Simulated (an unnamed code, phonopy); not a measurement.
# Calculated records

```
CaS (Oldhamite, Fm-3m): a volume series of phonon spectra
1.0
     0.00000    2.78188    2.78188
     2.78188    0.00000    2.78188
     2.78188    2.78188    0.00000
Ca S
1 1
Direct
  0.00000 0.00000 0.00000
  0.50000 0.50000 0.50000
# method: DFT LDA, scalar-relativistic, plane waves, PAW
# program: the unnamed code and phonopy 4.10.0
# settings of one run: cutoff 420 eV, 8×8×8 k-mesh, fixed occupations, 4×4×4 q-mesh
# cost: 14 runs, 6 min in all on 4 threads of Arm Neoverse V2, shared host (the runs of this entry)
# notes: The database entry behind the starting cell differs from later determinations by our own check (0.1 to 0.3 % short, probably kX units).
# volume expansion coefficient at 300 K: 39.87 1e-6/K
# isothermal bulk modulus at 300 K: 63.56 GPa
# C_P at 300 K: 23.35 J/mol-atom/K
# Grüneisen parameter at 300 K: 1.452
# mean mode Grüneisen parameter at 300 K: 1.42
```

```
BeSe (F-43m): phonons against volume
1.0
     0.00000    2.54073    2.54073
     2.54073    0.00000    2.54073
     2.54073    2.54073    0.00000
Be Se
1 1
Direct
  0.00000 0.00000 0.00000
  0.25000 0.25000 0.25000
# method: DFT LDA, scalar-relativistic, plane waves, PAW
# program: the unnamed code and phonopy 4.10.0
# settings of one run: cutoff 420 eV, 12×12×12 k-mesh, fixed occupations, 4×4×4 q-mesh
# cost: 14 runs, 15 min in all on 4 threads of Arm Neoverse V2, shared host (the runs of this entry)
# notes: The database entry behind the starting cell differs from later determinations by our own check (about 1.3 % short). The program’s warnings: phonon interpolation lacks quadrupole term.
# volume expansion coefficient at 300 K: 20.91 1e-6/K
# isothermal bulk modulus at 300 K: 80.65 GPa
# C_P at 300 K: 19.71 J/mol-atom/K
# Grüneisen parameter at 300 K: 0.86
# mean mode Grüneisen parameter at 300 K: 0.842
```

[Logs are printed without paths, hosts, clocks, repeated set-up lines and the standing remarks that a program may print on its own settings, such as how far it seeks lower states.]

[Hosts, paths, dates, database ids (printed as entryN), source tags and the programs' standing remarks are cut or masked in the printed files.]

[A step with changed settings may run another functional than the one named; its input shows which.]
